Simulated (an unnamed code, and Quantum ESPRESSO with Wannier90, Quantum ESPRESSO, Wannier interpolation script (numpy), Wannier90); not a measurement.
**TlBiSe2 in the unnamed code and in Quantum ESPRESSO with Wannier90**

Aim: run one cell of TlBiSe2 through two programs and see how far the Hall conductivities agree.

Program: unnamed code, and Quantum ESPRESSO with Wannier90. Level of theory: PBE, plane waves, spinors with spin–orbit coupling; Wannier interpolation. Results are calculated unless marked as measured.

This is a report of a sequence of runs, with most program output left out.

## (1) Starting point

The structure is trigonal, space group R-3m (No. 166). The conventional cell has a = 4.282 Å, b = 4.282 Å, c = 22.755 Å, α = 90.00°, β = 90.00°, γ = 120.00°. Nearest to Tl lie 6 Se at 3.28 Å. Nearest to Bi lie 6 Se at 2.97 Å. Nearest to Se lie 3 Bi at 2.97 Å and 3 Tl at 3.28 Å. Farther neighbours and most contacts between anions are not listed.

The cell is taken from the Materials Project. The cell comes from a database of computed structures and need not be a phase that has been made.

## (2) The state with spin–orbit coupling, the unnamed code

Without spin–orbit coupling the spin Hall conductivity of a non-magnetic crystal vanishes, so the run uses two-component states. It also sets the energy scale for the windows of the Wannier step. A path through the zone is solved too, as a test for the model.

Input file input.yaml:

```yaml
crystal:
  lattice:
    - [2.1411642013, 1.236201728, 7.58498069]
    - [-2.1411642013, 1.236201728, 7.58498069]
    - [0.0, -2.472403456, 7.58498069]
  atoms:
    - { symbol: Tl, position: [0.5, 0.5, 0.5] }
    - { symbol: Bi, position: [0.0, 0.0, 0.0] }
    - { symbol: Se, position: [0.73880363, 0.73880363, 0.73880363] }
    - { symbol: Se, position: [0.26119637, 0.26119637, 0.26119637] }
kpoints:
  mp_grid: { grid: [5, 5, 5] }
  band_path:
    path:
      - [0.0, 0.0, 0.0]
      - [0.5, 0.5, 0.5]
      - [0.8156249679, 0.1843750321, 0.5]
      - [0.5, -0.1843750321, 0.1843750321]
      - [0.5, 0.0, 0.0]
      - [0.0, 0.0, 0.0]
    npoints: 15
scf:
  occupations: { method: fermi_dirac, width: 0.05 }
  n_extra_bands: 14
  max_iter: 120
hamiltonian:
  xc: pbe
magnetization:
  noncollinear: true
  spin_orbit: true
output:
  write_bands: true
  eigenvalues: true
checkpoint:
  write: ck
```

Command:

```
dft run input.yaml --threads 4 --pin off --max-ram 9216MiB --backend cpu --events-out ev --progress --plain --runs-dir out
```

Elapsed: 19 s, on 4 threads of Intel Xeon 6975P-C (Granite Rapids), shared host; peak memory 1.3 GiB.

This step gave:

- Fermi energy: 8.122 eV
- gap, the smaller of mesh and path: 0.229 eV

The run, held to time reversal, converged; its Fermi energy lies at 8.12 eV on this program's zero.

## (3) Overlaps and projections

Hall sums need up to millions of k-points, far too many to solve directly. Wannier functions carry the Hamiltonian from a coarse mesh to any point. States in the frozen window are kept exactly on the mesh, and the wide outer window gives the s and p orbitals states to project on.

Trial orbitals: Tl 6s, Tl 6p, Tl 5d, Bi 6s, Bi 6p, Bi 5d, Se 4s and Se 4p (52 spinor functions). The windows are counted from the Fermi energy of the run before: outer to 11.3 eV above it, frozen to 2.1 eV.

input.yaml, the sections that differ from step 2:

```yaml
kpoints:
  mp_grid: { grid: [5, 5, 5] }
checkpoint:
  read: ck
output:
  wannier:
    kmesh: [3, 3, 3]
    projections:
      - { species: Tl, l: s, shell: 6 }
      - { species: Tl, l: p, shell: 6 }
      - { species: Tl, l: d, shell: 5 }
      - { species: Bi, l: s, shell: 6 }
      - { species: Bi, l: p, shell: 6 }
      - { species: Bi, l: d, shell: 5 }
      - { species: Se, l: s, shell: 4 }
      - { species: Se, l: p, shell: 4 }
    seedname: w
    disentanglement: { window: [-16.48, 19.4], frozen_window: [-16.48, 10.23] }
# crystal, scf, hamiltonian, magnetization: as in step 2
```

Run time: 12 s. Hardware: 4 threads; peak memory 1.1 GiB.

The run wrote the overlaps, projections and energies for the next step.

## (4) Sums over the zone

The spin Berry curvature peaks sharply where spin–orbit coupling splits states near the Fermi energy, so the sum is repeated on finer meshes, and a temperature smooths the occupation step.

A script picks the subspace from the projections, lowers the spread by a short descent, and takes spin and orbital operators from the orthonormalised projections. Pairs of states closer than 0.02 eV are damped in the spin and orbital sums (the key broadening serves the optics alone). Meshes are rounded to multiples of the Wannier mesh, and the results are averaged over the point group, which imposes its zeros and equalities. The tops of the windows are set anew from the energies on the Wannier mesh. 

Input file berry.in:

```
seed = w
model = projections
fermi_energy = 8.11176
temperature = 300
threads = 4
meshes = 15 15 15  33 33 33  48 48 48
reduce_mesh = true
outer_window = -16.48 18.49
frozen_window = -16.48 10.23
subspace_iterations = 15
spread_steps = 150
start = atomic
broadening = 0.1
bands_file = bands.tsv
path = 0 0 0  0.5 0.5 0.5  0.81562497 0.18437503 0.5  0.5 -0.18437503 0.18437503  0.5 0 -0  0 0 0
check_window = 1.61
```

Command:

```
python berry.py berry.in
```

The job ended after 38 s (4 threads; peak memory 0.39 GiB; 1.9 min of CPU time).

The model follows the run's bands within 1.61 eV of the Fermi energy to 19 meV r.m.s. and 88 meV at worst, inside the 50 and 400 meV that were set as limits.

On the meshes from coarse to fine the spin Hall component z:xy at 300 K reads 86, 87 and 87 (hbar/e) S/cm. The last step changes it by under 1 %, so at the Fermi energy the sum has settled for this model.

T = 300 K, mesh [48, 48, 48]. The spin Hall conductivity by shift of the Fermi energy, zero at the neutral filling; values in (hbar/e) S/cm:

| shift of the Fermi energy (eV) | z:xy | x:yz | y:zx |
| --- | --- | --- | --- |
| -1.50 | 907 | 938 | 867 |
| -1.35 | 1053 | 863 | 800 |
| -1.20 | 1089 | 648 | 612 |
| -1.05 | 617 | 460 | 435 |
| -0.95 | 622 | 474 | 434 |
| -0.80 | 691 | 562 | 534 |
| -0.65 | 374 | 368 | 342 |
| -0.50 | 149 | 232 | 195 |
| -0.35 | 108 | 141 | 126 |
| -0.20 | 77.6 | 87.7 | 96.3 |
| -0.05 | 82.9 | 90.6 | 112 |
| 0.00 | 87.2 | 93.4 | 115 |
| 0.05 | 89.4 | 94 | 117 |
| 0.20 | 79.1 | 81.4 | 104 |
| 0.35 | 75 | 71.1 | 94.6 |
| 0.50 | 85.1 | 70.2 | 95.6 |
| 0.65 | 103 | 66.7 | 89.1 |
| 0.80 | 112 | 96.8 | 95.8 |
| 0.95 | 113 | 114 | 96.1 |
| 1.05 | 93.4 | 127 | 102 |
| 1.20 | 74.6 | 144 | 118 |
| 1.35 | 108 | 120 | 81.3 |
| 1.50 | 79 | 108 | 79.9 |

## (5) Self-consistent run, Quantum ESPRESSO

The second program starts from the same cell.

Input file scf.in:

```
&control
  calculation = 'scf', prefix = 'w', outdir = './tmp', pseudo_dir = './pseudo'
/
&system
  ibrav = 0, nat = 4, ntyp = 3
  ecutwfc = 65
  occupations = 'smearing', smearing = 'gauss', degauss = 0.009996
  nbnd = 75
  noncolin = .true., lspinorb = .true.
/
&electrons
  conv_thr = 1e-09, mixing_beta = 0.1, mixing_mode = 'plain', electron_maxstep = 100
/
CELL_PARAMETERS angstrom
 2.14116420 1.23620173 7.58498069
 -2.14116420 1.23620173 7.58498069
 0.00000000 -2.47240346 7.58498069
ATOMIC_SPECIES
 Tl 1.0 Tl.upf
 Bi 1.0 Bi.upf
 Se 1.0 Se.upf
ATOMIC_POSITIONS crystal
 Tl 0.50000000 0.50000000 0.50000000
 Bi 0.00000000 0.00000000 0.00000000
 Se 0.73880363 0.73880363 0.73880363
 Se 0.26119637 0.26119637 0.26119637
K_POINTS automatic
 5 5 5 0 0 0
```

Command:

```
OMP_NUM_THREADS=1 mpirun -n 4 pw.x -nk 4 -in scf.in > scf.out
```

Read from the output:

```yaml
fermi_energy: 8.486 eV
```

The run, held to time reversal, converged; its Fermi energy lies at 8.49 eV on this program's zero.

## (6) Non-self-consistent run

This interface needs every point of a uniform mesh, without symmetry, and many empty states for the outer window.

Input file nscf.in:

```
&control
  calculation = 'nscf', prefix = 'w', outdir = './tmp', pseudo_dir = './pseudo', verbosity = 'low'
/
&system
  ibrav = 0, nat = 4, ntyp = 3
  ecutwfc = 65
  occupations = 'smearing', smearing = 'gauss', degauss = 0.009996
  nbnd = 100
  noncolin = .true., lspinorb = .true.
  nosym = .true., noinv = .true.
/
&electrons
  conv_thr = 1e-09, mixing_beta = 0.1, mixing_mode = 'plain', electron_maxstep = 100, diago_full_acc = .true.
/
CELL_PARAMETERS angstrom
 2.14116420 1.23620173 7.58498069
 -2.14116420 1.23620173 7.58498069
 0.00000000 -2.47240346 7.58498069
ATOMIC_SPECIES
 Tl 1.0 Tl.upf
 Bi 1.0 Bi.upf
 Se 1.0 Se.upf
ATOMIC_POSITIONS crystal
 Tl 0.50000000 0.50000000 0.50000000
 Bi 0.00000000 0.00000000 0.00000000
 Se 0.73880363 0.73880363 0.73880363
 Se 0.26119637 0.26119637 0.26119637
K_POINTS crystal
27
 0.0000000000 0.0000000000 0.0000000000 0.03703704
 0.0000000000 0.0000000000 0.3333333333 0.03703704
 0.0000000000 0.0000000000 0.6666666667 0.03703704
 ... (the rest of the uniform mesh)
```

Command:

```
OMP_NUM_THREADS=1 mpirun -n 4 pw.x -nk 4 -in nscf.in > nscf.out
```

## (7) The interface to Wannier90

Overlaps between neighbouring points give spreads and the position operator; the spin matrices serve the spin current.

Input file pw2wan.in:

```
&inputpp
  outdir = './tmp', prefix = 'w', seedname = 'w'
  write_mmn = .true., write_amn = .true., write_spn = .true., spn_formatted = .true.
/
```

Command:

```
OMP_NUM_THREADS=1 mpirun -n 4 pw2wannier90.x -in pw2wan.in > pw2wannier90.out
```

## (8) Wannier90

The subspace is chosen for smoothness across the zone with the frozen states kept; with no localisation steps the functions are the projections of the trial orbitals on that subspace.

Input file w.win:

```
num_wann = 52
num_bands = 80
exclude_bands = 1-20
dis_win_max = 21.61
dis_froz_max = 10.59
dis_num_iter = 100
dis_conv_tol = 1e-7
dis_mix_ratio = 0.8
num_iter = 0
conv_tol = 1e-6
conv_window = 4
num_print_cycles = 50
guiding_centres = true
spinors = true
spn_formatted = true
write_u_matrices = true
begin projections
f=0.500000,0.500000,0.500000:s;p;d
f=0.000000,0.000000,0.000000:s;p;d
f=0.738804,0.738804,0.738804:s;p
f=0.261196,0.261196,0.261196:s;p
end projections
begin unit_cell_cart
ang
 2.14116420 1.23620173 7.58498069
 -2.14116420 1.23620173 7.58498069
 0.00000000 -2.47240346 7.58498069
end unit_cell_cart
begin atoms_frac
Tl 0.50000000 0.50000000 0.50000000
Bi 0.00000000 0.00000000 0.00000000
Se 0.73880363 0.73880363 0.73880363
Se 0.26119637 0.26119637 0.26119637
end atoms_frac
mp_grid = 3 3 3
begin kpoints
 0.0000000000 0.0000000000 0.0000000000
 0.0000000000 0.0000000000 0.3333333333
 0.0000000000 0.0000000000 0.6666666667
 ... (the rest of the uniform mesh)
end kpoints
```

Command:

```
OMP_NUM_THREADS=1 mpirun -n 4 wannier90.x w > wannier90.out
```

This step gave:

```yaml
gauge_invariant_spread: 46.72 Å²
diagonal_spread: 0.01105 Å²
off_diagonal_spread: 26.58 Å²
total_spread: 73.31 Å²
```

Interpolated by postw90 (geninterp) along a path through the zone, the model misses the run's bands near the Fermi energy by 24 meV r.m.s. (129 meV at most).

## (9) Interpolation on dense meshes

The same sums are made on Wannier90's model.

A script takes Wannier90's subspace and gauge as they are, with no iterations of its own, and reads the exact spin matrices. Pairs of states closer than 0.02 eV are damped in the spin and orbital sums (the key broadening serves the optics alone). Meshes are rounded to multiples of the Wannier mesh, and the results are averaged over the point group, which imposes its zeros and equalities. 

Input file berry.in:

```
seed = w
model = wannier90
reduce_mesh = true
fermi_energy = 8.47991
temperature = 300
threads = 4
meshes = 15 15 15  33 33 33  48 48 48
outer_window = -16.11 21.61
frozen_window = -16.11 10.59
broadening = 0.2
```

Command:

```
python berry.py berry.in
```

Elapsed: 26 s, on 4 threads; peak memory 0.38 GiB.

The model follows the run's bands within 1.61 eV of the Fermi energy to 24 meV r.m.s. and 129 meV at worst, inside the 50 and 400 meV that were set as limits.

On the meshes from coarse to fine the spin Hall component z:xy at 300 K reads 161, 150 and 149 (hbar/e) S/cm. The last step changes it by under 1 %, so at the Fermi energy the sum has settled for this model.

## (10) Side by side

Potentials: PAW in the unnamed code, norm-conserving in Quantum ESPRESSO. Cutoffs 420 and 884.4 eV, self-consistent meshes 5×5×5 and 5×5×5, smearing 0.05 and 0.136 eV.

| quantity | unnamed code | Quantum ESPRESSO |
| --- | --- | --- |
| spin Hall conductivity ((hbar/e) S/cm) | 87 | 149 |
| miss along the path near the Fermi energy, r.m.s. (eV) | 0.01929 | 0.0245 |

The runs together, line z:xy. The spin Hall conductivity, z:xy by shift of the Fermi energy, zero at the neutral filling; values in (hbar/e) S/cm:

| shift of the Fermi energy (eV) | unnamed code | Quantum ESPRESSO |
| --- | --- | --- |
| -1.50 | 907 | 899 |
| -1.40 | 990 | 999 |
| -1.30 | 1143 | 1143 |
| -1.20 | 1089 | 1103 |
| -1.10 | 692 | 714 |
| -1.00 | 601 | 655 |
| -0.90 | 660 | 713 |
| -0.80 | 691 | 734 |
| -0.65 | 374 | 382 |
| -0.55 | 186 | 209 |
| -0.45 | 127 | 154 |
| -0.35 | 108 | 127 |
| -0.25 | 90.3 | 126 |
| -0.15 | 68 | 148 |
| -0.05 | 82.9 | 159 |
| 0.00 | 87.2 | 149 |
| 0.05 | 89.4 | 136 |
| 0.15 | 84.2 | 114 |
| 0.25 | 76.2 | 102 |
| 0.35 | 75 | 102 |
| 0.45 | 79.9 | 108 |
| 0.55 | 90.6 | 119 |
| 0.65 | 103 | 128 |
| 0.80 | 112 | 139 |
| 0.90 | 115 | 151 |
| 1.00 | 107 | 159 |
| 1.10 | 82 | 162 |
| 1.20 | 74.6 | 162 |
| 1.30 | 106 | 159 |
| 1.40 | 96 | 148 |
| 1.50 | 79 | 132 |

## (11) A check by hand

The volume an atom is 30.12 Å³, and its cube root, d = 3.11 Å, serves as a length scale. One conductance quantum over that length gives (e²/h)/d = 3.874×10⁻⁵ S / 3.11×10⁻⁸ cm = 1246 S/cm. The computed 149 (ħ/e) × S/cm is 0.12 of that.

## (12) Outcome

```yaml
spin_hall_conductivity_dft: 87 (hbar/e) S/cm
spin_hall_conductivity_quantum_espresso: 149 (hbar/e) S/cm
```

**Reading.** The spin Hall conductivities, 87 and 149, differ by 42 % of the larger, more than the last mesh step of either sum. The cause can lie in the models or in the self-consistent states themselves; these runs don't tell which. Both models are summed by one script on like meshes, so this tests the states and the Wannier functions, not the sum. The spin operators differ too: projected for the unnamed code, exact for Quantum ESPRESSO. postw90, at 0 K, on coarse meshes and at the typed Fermi energy, gives a spin Hall component z:xy of 116 on 15×15×15; sums at 0 K on such meshes scatter, so these are rough checks. Only the intrinsic part is computed; wherever there are carriers, scattering adds side-jump and skew parts of either sign. The cell comes from a database of computed structures and need not be a phase that has been made.

[Logs and program files are shortened in this print: banners, set-up blocks, solver, clock and traceback lines can be left out without a mark of their own.]

[Logs are printed without paths, hosts, clocks, repeated set-up lines and the standing remarks that a program may print on its own settings, such as how far it seeks lower states.]

[Hosts, paths, dates, database ids (printed as entryN), source tags and the programs' standing remarks are cut or masked in the printed files.]

[Where a cell is said to come from a database of computed structures, the database is the Materials Project.]

[Lattice constants of own cells that a recipe calls measured were typed without a cited source.]

[This study's Quantum ESPRESSO runs used version 7.5.]
